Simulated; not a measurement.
# Be2C: optical spectrum from first principles, part 2 of 2

Aim: the dielectric function of Be2C, and the optical constants that follow from it. The cell comes from an older database entry, whose edges can differ from later determinations, mostly by under a per cent.

DFT, PBE, plane-wave PAW, default files, scalar-relativistic, independent-particle optical response without local fields.

So far. Step 2 (Ground state and bands): There is a gap, 1.17 eV on the path, so no carriers' term is needed. The cell is left with a pressure of -0.2 GPa, as it stands unrelaxed at this level.

The database entry behind the starting cell differs from later determinations by our own check (0.1 to 0.3 % short, probably kX units), so it need not match the best structure at ambient conditions.

### Step 3. Spectrum (continued)

From ε follow the optical constants at some laser and lamp lines:

| wavelength (nm) | n | k | R (%) | 1/α |
| --- | --- | --- | --- | --- |
| 1064 | 2.72 | 0.000 | 21.4 | over 1 mm |
| 800 | 2.75 | 0.000 | 21.7 | over 1 mm |
| 532 | 2.82 | 0.000 | 22.7 | over 1 mm |
| 405 | 2.94 | 0.000 | 24.2 | over 1 mm |
| 365 | 3.02 | 0.000 | 25.2 | over 1 mm |
| 248 | 3.49 | 0.408 | 31.4 | 48 nm |
| 193 | 4.39 | 1.034 | 41.7 | 15 nm |

Rows near the edge hang on the gap, which this functional as a rule makes too small, and phonon-assisted absorption is left out.

Through 1 µm of it, D65 light comes out colourless, dimmed by reflection (x = 0.315, y = 0.331; 63 % transmitted).

The f-sum over the summed bands holds 7.2 of the cell's 8 electrons outside the frozen cores. Up to 20 eV the strength has a mean oscillator energy of 8.3 eV, close to the main peak.

### Step 4. Static response with local fields

A static field by perturbation theory: the induced potential is included, and the Born charges come with it.

This step: DFT, PBE, plane-wave PAW, default files, scalar-relativistic, static field response by perturbation theory with local fields.

input.yaml reads:

```yaml
crystal:
  lattice:
    - [0.0, 2.165, 2.165]
    - [2.165, 0.0, 2.165]
    - [2.165, 2.165, 0.0]
  atoms:
    - { symbol: C, position: [0.0, 0.0, 0.0] }
    - { symbol: Be, position: [0.75, 0.75, 0.75] }
    - { symbol: Be, position: [0.25, 0.25, 0.25] }
kpoints:
  mp_grid: { grid: [9, 9, 9] }
scf:
  occupations: { method: fixed }
hamiltonian:
  xc: pbe
  pseudopotentials: { kind: paw }
dielectric: {}
```

Command:

```sh
$ dft run input.yaml --threads 4 --pin off --max-ram 8192MiB --backend cpu --events-out ev --progress --plain --runs-dir out
```

Numbers of over 12 decimals in the logs are rounded to 6 here.

Output:

```text
[...]
Crystal: 3 atoms, lattice volume = 20.296 Å³
Basis set: ecut = 420 eV, 411 PW (Γ), exchange–correlation on 48×48×48 points (8 copies of the dense FFT grid, shifted against one another)
Bands: 8, of which v1, the nominal top of the filled ones, is band 4 counted from 1 (3 counted from 0)
Symmetry: 48 space group operations
k-points: 75 of 729 (irreducible under 8 space group operations, time reversal used)
[...]
SCF iter   1: F=—  HF=-437.171923 eV  |F-HF|=—  |Δ(HF+E_count)|=         —  Δρ=6.53e-4  dr2=1.83e-5  ethr=1.77e-3  ⟨swp⟩=4.5  Hψ=4023  notcnv=0  defer=77
[...]
SCF iter   7: F=-437.172138 eV  HF=-437.172138 eV  |F-HF|=3.13e-12  |Δ(HF+E_count)|=  1.30e-10  Δρ=1.51e-7  dr2=4.58e-12  ethr=1.25e-12  ⟨swp⟩=2.6  Hψ=1746  notcnv=0
SCF 1 converged in 7 iterations: F = -437.172138 eV  dr2 = 4.58e-12
[...]
DFPT response loops at Γ: preconditioner auto → none (the input reference at scf.mixing.eps_inf says where Resta's filter doesn't serve); β = 0.50; Broyden in place of MSR1
── the response to a field inside a basis, on 10×10×10 k-points: an SCF that follows is theirs, and a resumed run solves both again ──
Bands: 5, of which v1, the nominal top of the filled ones, is band 4 counted from 1 (3 counted from 0)
k-points: 110 of 1000 (irreducible under 12 space group operations)
[...]
Eigensolver: Dense (110 Hₖ)
SCF iter   1: F=—  HF=-437.173492 eV  |F-HF|=—  |Δ(HF+E_count)|=         —  Δρ=3.58e-4  dr2=3.88e-6  ethr=1.00e-1
[...]
SCF iter   4: F=-437.173499 eV  HF=-437.173499 eV  |F-HF|=4.25e-10  |Δ(HF+E_count)|=   2.25e-8  Δρ=3.53e-6  dr2=8.24e-10  ethr=2.31e-9
SCF 1 converged in 4 iterations: F = -437.173499 eV  dr2 = 8.24e-10
[...]
SCF converged after 7 iterations
Free energy (F): -437.172138 eV
[...]
Internal energy: -437.172138 eV  (E = F + TS)
E sigma→0 (E₀):  -437.172138 eV
Fermi energy:    9.578836 eV
[...]
--- Band table (eV; the first three rows and the last of 75) ---
[...]
--- Dielectric response (ions clamped): 3 representative field directions + reference, inside a basis on a mesh of 1000 k-points (Σ response iterations 12) ---
  ε∞ (high-frequency dielectric tensor):
        6.981469     0.000000    -0.000000
        0.000000     6.981469    -0.000000
       -0.000000    -0.000000     6.981469
  Born effective charges Z* (e; rows j = field, columns β = displacement):
    site 0:
        -3.08163   -0.00000   -0.00000
         0.00000   -3.08163    0.00000
        -0.00000    0.00000   -3.08163
    site 1:
         1.54082    0.00000    0.00000
         0.00000    1.54082    0.00000
        -0.00000   -0.00000    1.54082
    site 2:
         1.54082    0.00000    0.00000
        -0.00000    1.54082   -0.00000
         0.00000   -0.00000    1.54082
  Z* charge neutrality: 1.075e-3 e pre-enforcement
  solved inside a basis spanned on kpoints, on 10×10×10 k-points, its susceptibility summed on 14×14×14: ε∞ is read to err by 2.1e-2, Z* by 1.1e-2 e (field_mesh: kpoints solves on kpoints); Z* is corrected for what the basis lacks
```

It took 7.1 s on 4 threads of Arm Neoverse V2, shared host; peak memory 0.37 GiB.

Read-outs, printed or worked out from the files:

| Item | Value |
| --- | --- |
| electronic dielectric constant ε∞, mean over x, y and z (by symmetry where fewer were run) | 6.981 |

ε∞ with local fields:

```
6.98 0.00 0.00
0.00 6.98 0.00
0.00 0.00 6.98
```

Diagonal elements. Born, by row:

| atom | Z*xx (e) | Z*yy (e) | Z*zz (e) |
| --- | --- | --- | --- |
| C1 | -3.082 | -3.082 | -3.082 |
| Be2 | 1.541 | 1.541 | 1.541 |
| Be3 | 1.541 | 1.541 | 1.541 |

Mean Born charges are C -3.08 and Be +1.54, against formal valences of -4 and +2. They fall short of the ionic values, as in covalent bonds.

### Step 5. What came out

* gap on the path: 1.17 eV
* least direct gap on the path: 4.14 eV
* electronic dielectric constant ε∞, mean over x, y and z (by symmetry where fewer were run) (independent particles): 7.25
* absorption onset, first axis (α over 10⁴ cm⁻¹, or the direct gap if that lies higher): 4.14 eV
* main peak of Im epsilon, first axis: 7.37 eV
* electronic dielectric constant ε∞, mean over x, y and z (by symmetry where fewer were run) (static response with local fields): 6.98

At this level (PBE, independent particles) Be2C has ε∞ = 7.25 (6.98 with local fields) and n = 2.71 at 1550 nm; absorption sets in near 4.1 eV, and Im ε peaks at 7.4 eV. The gap is indirect (1.17 eV), so absorption without phonons can begin only at the direct gap of 4.14 eV. Lines 0.15 eV wide carry a tail of absorption under the direct gap, past the threshold already at 4.05 eV. Absorption passes 10⁴ cm⁻¹ from the direct gap on, 4.14 eV, in the ultraviolet, so the visible is passed, but for phonon-assisted absorption over the indirect gap, which is left out. The f-sum over the summed bands holds 7.2 of the cell's 8 electrons outside the frozen cores. Up to 20 eV the strength has a mean oscillator energy of 8.3 eV, close to the main peak. Through 1 µm of it, D65 light comes out colourless, dimmed by reflection (x = 0.315, y = 0.331; 63 % transmitted). With local fields and the functional's kernel the static response is 6.98 against 7.25 for independent particles (-4 %). In the base spectrum excitons and phonon-assisted transitions are missing, and so are local fields; PBE gaps are as a rule too small, which pulls the onset down and ε∞ up. In the base run ε includes the program's bounded estimate of what the bands above those summed add.

[Logs are printed without paths, hosts, clocks, repeated set-up lines and the standing remarks that a program may print on its own settings, such as how far it seeks lower states.]

[Hosts, paths, dates, database ids (printed as entryN), source tags and the programs' standing remarks are cut or masked in the printed files.]
